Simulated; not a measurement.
## H_i (4-fold void) (−1) in a 72-atom cell of MgH2 (P4_2/mnm)

Wanted: the geometry of H_i (4-fold void) at charge −1 in MgH2 (P4_2/mnm), and the states that it brings. We take a cell of 72 host atoms with 1 H put in.

Program: an electronic-structure code. Level of theory: plane-wave PAW DFT, PBEsol; relaxation and single points of a defect supercell at fixed charge in a uniform background. Results are calculated unless marked as measured.

## Step 1: The structure

The cell holds 73 atoms: 24 Mg and 49 H. Cell: a = 8.954 Å, b = 8.954 Å, c = 9.023 Å, α = 90.0°, β = 90.0°, γ = 90.0°. It derives from MgH2 (space group P4_2/mnm). Nearest the centre at fractional (0.250, 0.000, 0.750): H73 at 0.00 Å, H33 at 1.79 Å, H36 at 1.79 Å, H16 at 1.79 Å, H17 at 1.79 Å, Mg31 at 2.36 Å, Mg14 at 2.36 Å, Mg50 at 2.36 Å. The cell carries charge −1.

As a file:

```xyz
73
Lattice="8.9544 0.0000 0.0000 0.0000 8.9544 0.0000 0.0000 0.0000 9.0232" Properties=species:S:1:pos:R:3 pbc="T T T"
Mg    2.2386    2.2386    1.5039
Mg    0.0000    0.0000    0.0000
H     3.1141    3.1141    0.0000
H     3.6017    0.8755    1.5039
H     1.3631    1.3631    0.0000
H     0.8755    3.6017    1.5039
Mg    2.2386    2.2386    4.5116
Mg    0.0000    0.0000    3.0077
H     3.1141    3.1141    3.0077
H     3.6017    0.8755    4.5116
H     1.3631    1.3631    3.0077
H     0.8755    3.6017    4.5116
Mg    2.2386    2.2386    7.5194
Mg    0.0000    0.0000    6.0155
H     3.1141    3.1141    6.0155
H     3.6017    0.8755    7.5194
H     1.3631    1.3631    6.0155
H     0.8755    3.6017    7.5194
Mg    2.2386    6.7158    1.5039
Mg    0.0000    4.4772    0.0000
H     3.1141    7.5913    0.0000
H     3.6017    5.3527    1.5039
H     1.3631    5.8403    0.0000
H     0.8755    8.0789    1.5039
Mg    2.2386    6.7158    4.5116
Mg    0.0000    4.4772    3.0077
H     3.1141    7.5913    3.0077
H     3.6017    5.3527    4.5116
H     1.3631    5.8403    3.0077
H     0.8755    8.0789    4.5116
Mg    2.2386    6.7158    7.5194
Mg    0.0000    4.4772    6.0155
H     3.1141    7.5913    6.0155
H     3.6017    5.3527    7.5194
H     1.3631    5.8403    6.0155
H     0.8755    8.0789    7.5194
Mg    6.7158    2.2386    1.5039
Mg    4.4772    0.0000    0.0000
H     7.5913    3.1141    0.0000
H     8.0789    0.8755    1.5039
H     5.8403    1.3631    0.0000
H     5.3527    3.6017    1.5039
Mg    6.7158    2.2386    4.5116
Mg    4.4772    0.0000    3.0077
H     7.5913    3.1141    3.0077
H     8.0789    0.8755    4.5116
H     5.8403    1.3631    3.0077
H     5.3527    3.6017    4.5116
Mg    6.7158    2.2386    7.5194
Mg    4.4772    0.0000    6.0155
H     7.5913    3.1141    6.0155
H     8.0789    0.8755    7.5194
H     5.8403    1.3631    6.0155
H     5.3527    3.6017    7.5194
Mg    6.7158    6.7158    1.5039
Mg    4.4772    4.4772    0.0000
H     7.5913    7.5913    0.0000
H     8.0789    5.3527    1.5039
H     5.8403    5.8403    0.0000
H     5.3527    8.0789    1.5039
Mg    6.7158    6.7158    4.5116
Mg    4.4772    4.4772    3.0077
H     7.5913    7.5913    3.0077
H     8.0789    5.3527    4.5116
H     5.8403    5.8403    3.0077
H     5.3527    8.0789    4.5116
Mg    6.7158    6.7158    7.5194
Mg    4.4772    4.4772    6.0155
H     7.5913    7.5913    6.0155
H     8.0789    5.3527    7.5194
H     5.8403    5.8403    6.0155
H     5.3527    8.0789    7.5194
H     2.2386    0.0000    6.7674
```

The host's dielectric constants go in as inputs: (4.16, 4.16, 4.21) for the electrons alone, (11.89, 11.89, 8.50) with the ions, from a response run on this crystal (DFPT, PBEsol) at that run's own cell.

The cell's shortest repeat is 9.0 Å.

## Step 2: Relaxation, PBEsol

Each atom starts 0.05 Å or so off its site in a random direction: a symmetric start keeps its symmetry, and would miss off-centre moves and Jahn–Teller distortions. Forces are taken at the zone centre alone. The cell holds 1 electron more than the neutral one, with a uniform background that keeps it neutral on the whole.

Input file qm1.relax_smeared/input.yaml:

```yaml
crystal:
  lattice:
    - [4.47718515, 0.0, 0.0]
    - [0.0, 4.47718515, 0.0]
    - [0.0, 0.0, 3.0077407]
  atoms:
    - { symbol: Mg, position: [0.5, 0.5, 0.5] }
    - { symbol: Mg, position: [0.0, 0.0, 0.0] }
    - { symbol: H, position: [0.69554375, 0.69554375, 0.0] }
    - { symbol: H, position: [0.80445625, 0.19554375, 0.5] }
    - { symbol: H, position: [0.30445625, 0.30445625, 0.0] }
    - { symbol: H, position: [0.19554375, 0.80445625, 0.5] }
  supercell: [2, 2, 3]
  defects: [{ interstitial: { symbol: H, position: [0.25, 0.0, 0.75] } }]
total_charge: -1
basis:
  ecutwfc: 420
  xc_grid: 2
hamiltonian:
  xc: pbesol
kpoints:
  mp_grid: { grid: [1, 1, 1] }
scf:
  occupations: { method: fermi_dirac, width: 0.01 }
  max_iter: 100
output:
  forces: true
  charged_corrections: { epsilon: [4.16, 4.16, 4.21], static_epsilon: [11.89, 11.89, 8.5] }
relax:
  f_tol: 0.01
  max_steps: 80
  random_displacement: { amplitude: 0.05, seed: 9167 }
checkpoint:
  write: "../qm1.relax_smeared.run"
  compress: false
  write_wavefunctions: true
  write_every: 100000
```

Command:

```bash
dft run input.yaml --threads 4 --pin off --max-ram 7536MiB --backend cpu --events-out ev --progress --plain --runs-dir out
```

Numbers of over 12 decimals in the logs are rounded to 6 here.

Output:

```text
[... repeated set-up lines and file paths are left out, and long positions are rounded to six places ...]
Engine: dft, aarch64-unknown-linux-gnu
Pseudopotentials: kind: paw
Pseudopotential: Mg, paw, valence charge 10, recommended cutoff 420 eV (normal), Mg.paw
Pseudopotential: H, paw, valence charge 1, recommended cutoff 420 eV (normal), H.paw
Functional definition: PBEsol
  exchange = pbesol_x
  correlation = pbesol_c
Crystal: 73 atoms, lattice volume = 723.489 Å³
Basis set: ecut = 420 eV, 14111 PW (Γ), exchange–correlation on 120×120×128 points (8 copies of the dense FFT grid, shifted against one another)
Bands: 218, of which v1, the nominal top of the filled ones, is band 145 counted from 1 (144 counted from 0)
Symmetry: 1 space group operations
k-points: 1
Non-local potential: Mg, projectors of the file, l = 0: 3, l = 1: 2, l = 2: 1
Non-local potential: H, projectors of the file, l = 0: 2, l = 1: 1
PAW form: soft (Blöchl's): semilocal exchange-correlation on the pseudo side does not see the compensation charge
PAW frozen core: Mg, regenerated for the run's functional, and the local potential with it (the file was generated under x = pbe(κ = 0.804, μ = 0.219515), c = pbe(β = 0.066725))
PAW one-centre angular grid: Mg, 110 points (default); XC on 64 Gauss nodes
PAW one-centre angular grid: H, 110 points (default); XC on 64 Gauss nodes
Initial density: superposition of atomic densities (neutral atoms scaled as one to the charged cell's electrons: chi_scale 0, normalization atom), corrected by the library's trained network
Initial wavefunctions: pseudopotential atomic-orbital guess
Functional: x = pbesol(κ = 0.804, μ = 0.123457), c = pbesol(β = 0.046)
SCF iter   1: F=—  HF=-46660.979400 eV  |F-HF|=—  |Δ(HF+E_count)|=         —  Δρ=1.55e-2  dr2=2.70e0  ethr=1.77e-3  ⟨swp⟩=6.0  Hψ=991  notcnv=0  defer=27
preconditioner: auto → Resta (q_TF=auto, 2.343 Å⁻¹)  ε∞=2.8  [insulator: Δε(μ)=2.356 eV  Ē_g=10.055 eV  σ=0.010 eV  W_gap=1.00  n_scr=170 (ndim 8)  ℏωp=13.7 eV  f_vac=0.000  D(μ)=0.00/eV (n_scr^D=0)  ε∞_Penn≈2.8]
SCF iter   2: F=—  HF=-46660.156788 eV  |F-HF|=—  |Δ(HF+E_count)|=   8.23e-1  Δρ=6.01e-3  dr2=3.26e-1  ethr=9.30e-4  ⟨swp⟩=2.0  Hψ=256  notcnv=0  defer=69
SCF iter   3: F=—  HF=-46660.057854 eV  |F-HF|=—  |Δ(HF+E_count)|=   9.89e-2  Δρ=2.00e-3  dr2=3.20e-2  ethr=1.13e-4  ⟨swp⟩=2.0  Hψ=256  notcnv=0  defer=69
SCF iter   4: F=—  HF=-46660.052314 eV  |F-HF|=—  |Δ(HF+E_count)|=   5.54e-3  Δρ=3.89e-4  dr2=2.44e-3  ethr=1.10e-5  ⟨swp⟩=3.0  Hψ=204  notcnv=0  defer=69
SCF iter   5: F=—  HF=-46660.052275 eV  |F-HF|=—  |Δ(HF+E_count)|=   3.88e-5  Δρ=9.75e-5  dr2=9.70e-5  ethr=8.41e-7  ⟨swp⟩=2.0  Hψ=197  notcnv=0  defer=69
SCF iter   6: F=—  HF=-46660.052286 eV  |F-HF|=—  |Δ(HF+E_count)|=   1.10e-5  Δρ=3.66e-5  dr2=1.88e-5  ethr=3.35e-8  ⟨swp⟩=3.0  Hψ=363  notcnv=0  defer=69
SCF iter   7: F=-46660.052284 eV  HF=-46660.052284 eV  |F-HF|=5.83e-8  |Δ(HF+E_count)|=   1.66e-6  Δρ=5.28e-6  dr2=3.40e-7  ethr=8.62e-10  ⟨swp⟩=3.0  Hψ=613  notcnv=0
SCF 1 converged in 7 iterations: F = -46660.052284 eV  dr2 = 3.40e-7
  greatest PAW one-centre occupation: 1.000 electrons in one spin orbital (limit 2), on the Mg atom at site 36 (counted from 0), in its partial waves of l = 0
relax step   1: F+E_penalty+E_count = -46660.05228400 eV  Δ(F+E_penalty+E_count) = +0.000e0 eV  max|allowed force component| = 9.443e-1 eV/Å  Δτ_max = 0.0000 Å  (7 SCF iters, dr2 threshold 2.50e-6 eV, accepted)
[... the SCF cycles and remarks between the steps are left out from here to the last step ...]
relax step   2: F+E_penalty+E_count = -46661.27089762 eV  Δ(F+E_penalty+E_count) = -1.219e0 eV  max|allowed force component| = 5.780e-1 eV/Å  Δτ_max = 0.1949 Å  (5 SCF iters, dr2 threshold 5.57e-5 eV, accepted)
relax step   3: F+E_penalty+E_count = -46661.87722551 eV  Δ(F+E_penalty+E_count) = -6.063e-1 eV  max|allowed force component| = 3.404e-1 eV/Å  Δτ_max = 0.1955 Å  (5 SCF iters, dr2 threshold 2.09e-5 eV, accepted)
relax step   4: F+E_penalty+E_count = -46662.12807867 eV  Δ(F+E_penalty+E_count) = -2.509e-1 eV  max|allowed force component| = 3.652e-2 eV/Å  Δτ_max = 0.1933 Å  (5 SCF iters, dr2 threshold 4.02e-5 eV, accepted)
relax step   5: F+E_penalty+E_count = -46662.12807886 eV  Δ(F+E_penalty+E_count) = -1.916e-7 eV  max|allowed force component| = 3.654e-2 eV/Å  Δτ_max = 0.0000 Å  (3 SCF iters, accepted)
SCF iter   1: F=—  HF=-46662.139019 eV  |F-HF|=—  |Δ(HF+E_count)|=         —  Δρ=1.87e-3  dr2=1.90e-2  ethr=5.76e-5  ⟨swp⟩=5.0  Hψ=514  notcnv=0  defer=69
SCF iter   2: F=—  HF=-46662.135382 eV  |F-HF|=—  |Δ(HF+E_count)|=   3.64e-3  Δρ=9.94e-4  dr2=5.54e-3  ethr=6.56e-6  ⟨swp⟩=2.0  Hψ=252  notcnv=0  defer=69
SCF iter   3: F=—  HF=-46662.133981 eV  |F-HF|=—  |Δ(HF+E_count)|=   1.40e-3  Δρ=5.52e-5  dr2=2.00e-5  ethr=1.91e-6  ⟨swp⟩=2.0  Hψ=199  notcnv=0  defer=69
SCF iter   4: F=—  HF=-46662.134143 eV  |F-HF|=—  |Δ(HF+E_count)|=   1.62e-4  Δρ=1.17e-5  dr2=8.23e-7  ethr=6.91e-9  ⟨swp⟩=3.0  Hψ=264  notcnv=0  defer=69
SCF iter   5: F=-46662.134144 eV  HF=-46662.134144 eV  |F-HF|=5.36e-9  |Δ(HF+E_count)|=   3.48e-7  Δρ=1.92e-6  dr2=2.06e-8  ethr=3.45e-11  ⟨swp⟩=4.0  Hψ=560  notcnv=0
SCF 6 converged in 5 iterations: F = -46662.134144 eV  dr2 = 2.06e-8
relax step   6: F+E_penalty+E_count = -46662.13414362 eV  Δ(F+E_penalty+E_count) = -6.065e-3 eV  max|allowed force component| = 5.757e-3 eV/Å  Δτ_max = 0.0283 Å  (5 SCF iters, accepted)
NSCF: frozen V_eff on 1 k-points
the band table was solved once a step of the walk had ended and its energy, with any forces and stress, was formed, with the checks that follow a solve (1023 applications of the Hamiltonian). They found nothing against the state; [...]
SCF converged after 5 iterations
Free energy (F): -46662.134144 eV
Harris-Foulkes:  -46662.134144 eV  (|F-HF|=5.36e-9)
Internal energy: -46662.134144 eV  (E = F + TS)
E sigma→0 (E₀):  -46662.134144 eV
Fermi energy:    4.743253 eV
--- Per-component energies (eV) ---
  E_band       = -8946.415931
  E_kinetic    = 2509.957142
  E_local      = -41195.315745  (includes V_loc(G=0)·N_el)
  E_nonlocal   = 2367.399698
  E_hartree    = 14756.653911
  E_xc         = -1139.293485
  E_vxc        = -1480.869252  (∫ρ·V_xc dr)
  E_paw        = -6766.952720  (= ΣΔE_a)
  E_vpaw       = -660.835610  (= ΣTr[D̂ρ^β])
  E_aug_tail   = -0.061682  (compensation charges beyond the density's cutoff)
  E_ewald      = -17195.933957
  E_core_change = 1.412694  (= ΣΔE_core)
  E_smearing   = -0.000000  (= −TS)
  E_closure    = 0.000000  (closes the sum)
  E_deformation_potential = -10.183689  (in the stress; not in F)
  Σ components = -46662.134144   (vs F -46662.134144, Δ=0.00e0)
--- Forces (eV/Å), atoms counted from 1 ---
  atom   1  Mg    -0.00228264     0.00111506     0.00030656
  atom   2  Mg    -0.00165987     0.00070812     0.00218558
  [... 10 atoms left out ...]
  atom  13  Mg    -0.00417719    -0.00014220     0.00045688
  atom  14  Mg    -0.00162822    -0.00296358    -0.00383184
  [... 1 atom left out ...]
  atom  16  H      0.00324087     0.00276510     0.00372153
  atom  17  H     -0.00272337     0.00236203    -0.00248057
  [... 3 atoms left out ...]
  atom  21  H      0.00007106    -0.00199738     0.00157219
  [... 9 atoms left out ...]
  atom  31  Mg     0.00575701    -0.00219910     0.00110213
  [... 1 atom left out ...]
  atom  33  H      0.00099505    -0.00048678    -0.00019357
  [... 2 atoms left out ...]
  atom  36  H     -0.00074716    -0.00160351     0.00184058
  [... 13 atoms left out ...]
  atom  50  Mg    -0.00013466     0.00334301    -0.00043432
  [... 22 atoms left out ...]
  atom  73  H      0.00007152     0.00055072     0.00049762
  max |Σ_I F_I| component: 7.08e-6 eV/Å
--- Charged-cell corrections in eV (Makov–Payne, q = -1.000 e, ε = [11.890, 11.890, 8.500]) ---
  F (periodic)     = -46662.134144  (uncorrected; the corrections below are reported, never added to it)
  E_corr1          = +0.211756  (monopole, q²α_M/2ε̄L, of the cell on which ε is isotropic)
  F Makov-Payne    = -46661.922388  (F + E_corr1; no measured alignment; for a localised charge, not one spread in a band: unchecked)
  no potential alignment in this run, which stands beside a crystal: run the host's input off dft write-host-input, and read the two finished runs by dft place-levels (neither reads a slab, a wire or a sheet, whose cell leaves a vacuum)
--- Band table (eV) ---
  k-point 0: bands = ["-71.3287", "-71.3284", "-71.3273", "-71.3271", [... 210 left out ...] "13.5889", "13.6290", "13.8777", "13.9995"]
--- Relaxed structure (6 steps of the walk, 6 accepted, 0 SCFs on fresh bases) ---
  F+E_penalty+E_count = -46662.13414362 eV   max|allowed force component| = 5.757e-3 eV/Å
  atoms:
    - { symbol: Mg, position: [0.248143, 0.249400, 0.162829] }
    - { symbol: Mg, position: [-0.007663, -0.003351, 0.004641] }
    [... 10 atoms left out ...]
    - { symbol: Mg, position: [0.249942, 0.228974, 0.825639] }
    - { symbol: Mg, position: [0.021884, 0.001064, 0.675934] }
    [... 1 atom left out ...]
    - { symbol: H, position: [0.444055, 0.134358, 0.848846] }
    - { symbol: H, position: [0.116203, 0.195518, 0.652406] }
    [... 3 atoms left out ...]
    - { symbol: H, position: [0.346348, 0.858461, -0.001178] }
    [... 9 atoms left out ...]
    - { symbol: Mg, position: [0.249270, 0.773226, 0.825615] }
    [... 1 atom left out ...]
    - { symbol: H, position: [0.383800, 0.805902, 0.652217] }
    [... 2 atoms left out ...]
    - { symbol: H, position: [0.054409, 0.866812, 0.849323] }
    [... 13 atoms left out ...]
    - { symbol: Mg, position: [0.477721, 0.000424, 0.675690] }
    [... 22 atoms left out ...]
    - { symbol: H, position: [0.249341, 0.000241, 0.750694] }
```

The job ended after 13 s (4 threads of Arm Neoverse V2, shared host; peak memory 0.83 GiB; 47 s of CPU time).

Relaxation path:

```csv
step,energy less that of the first step (eV),largest force component (eV/Å)
1,0.0000,0.9443
2,-1.2186,0.5780
3,-1.8249,0.3404
4,-2.0758,0.0365
5,-2.0758,0.0365
6,-2.0819,0.0058
```

The atoms that moved most (Å, from the sites as typed, ahead of the random displacement, the mean shift of all atoms taken out):

```csv
atom,dx,dy,dz,length
H36,-0.385,-0.326,0.138,0.523
H33,0.326,-0.383,-0.137,0.521
H17,-0.320,0.379,-0.135,0.514
H16,0.377,0.319,0.134,0.512
Mg31,-0.004,0.200,-0.076,0.214
Mg14,0.199,0.001,0.077,0.213
Mg13,0.002,-0.197,-0.076,0.211
Mg50,-0.197,-0.005,0.075,0.210
```

The largest force component ends at 0.0058 eV/Å, within the tolerance of 0.01 eV/Å. The energy fell by 2.08 eV, counted from the randomly displaced start.

Neighbours of H73 at the end:

```csv
atom,distance (Å)
Mg31,2.142
Mg14,2.146
Mg50,2.154
Mg13,2.157
H17,2.295
H36,2.295
H16,2.295
H33,2.295
```

(Part 1 of 2 ends here.)

[Logs are printed without paths, hosts, clocks, repeated set-up lines and the standing remarks that a program may print on its own settings, such as how far it seeks lower states.]

[Hosts, paths, dates, database ids (printed as entryN), source tags and the programs' standing remarks are cut or masked in the printed files.]

[A defect's name tells the site on which it was built; relaxed atoms can leave that site.]

[For some hosts the program warned that the k-mesh of the response run may be too coarse for force constants and the static dielectric constant; such warnings are not shown here.]
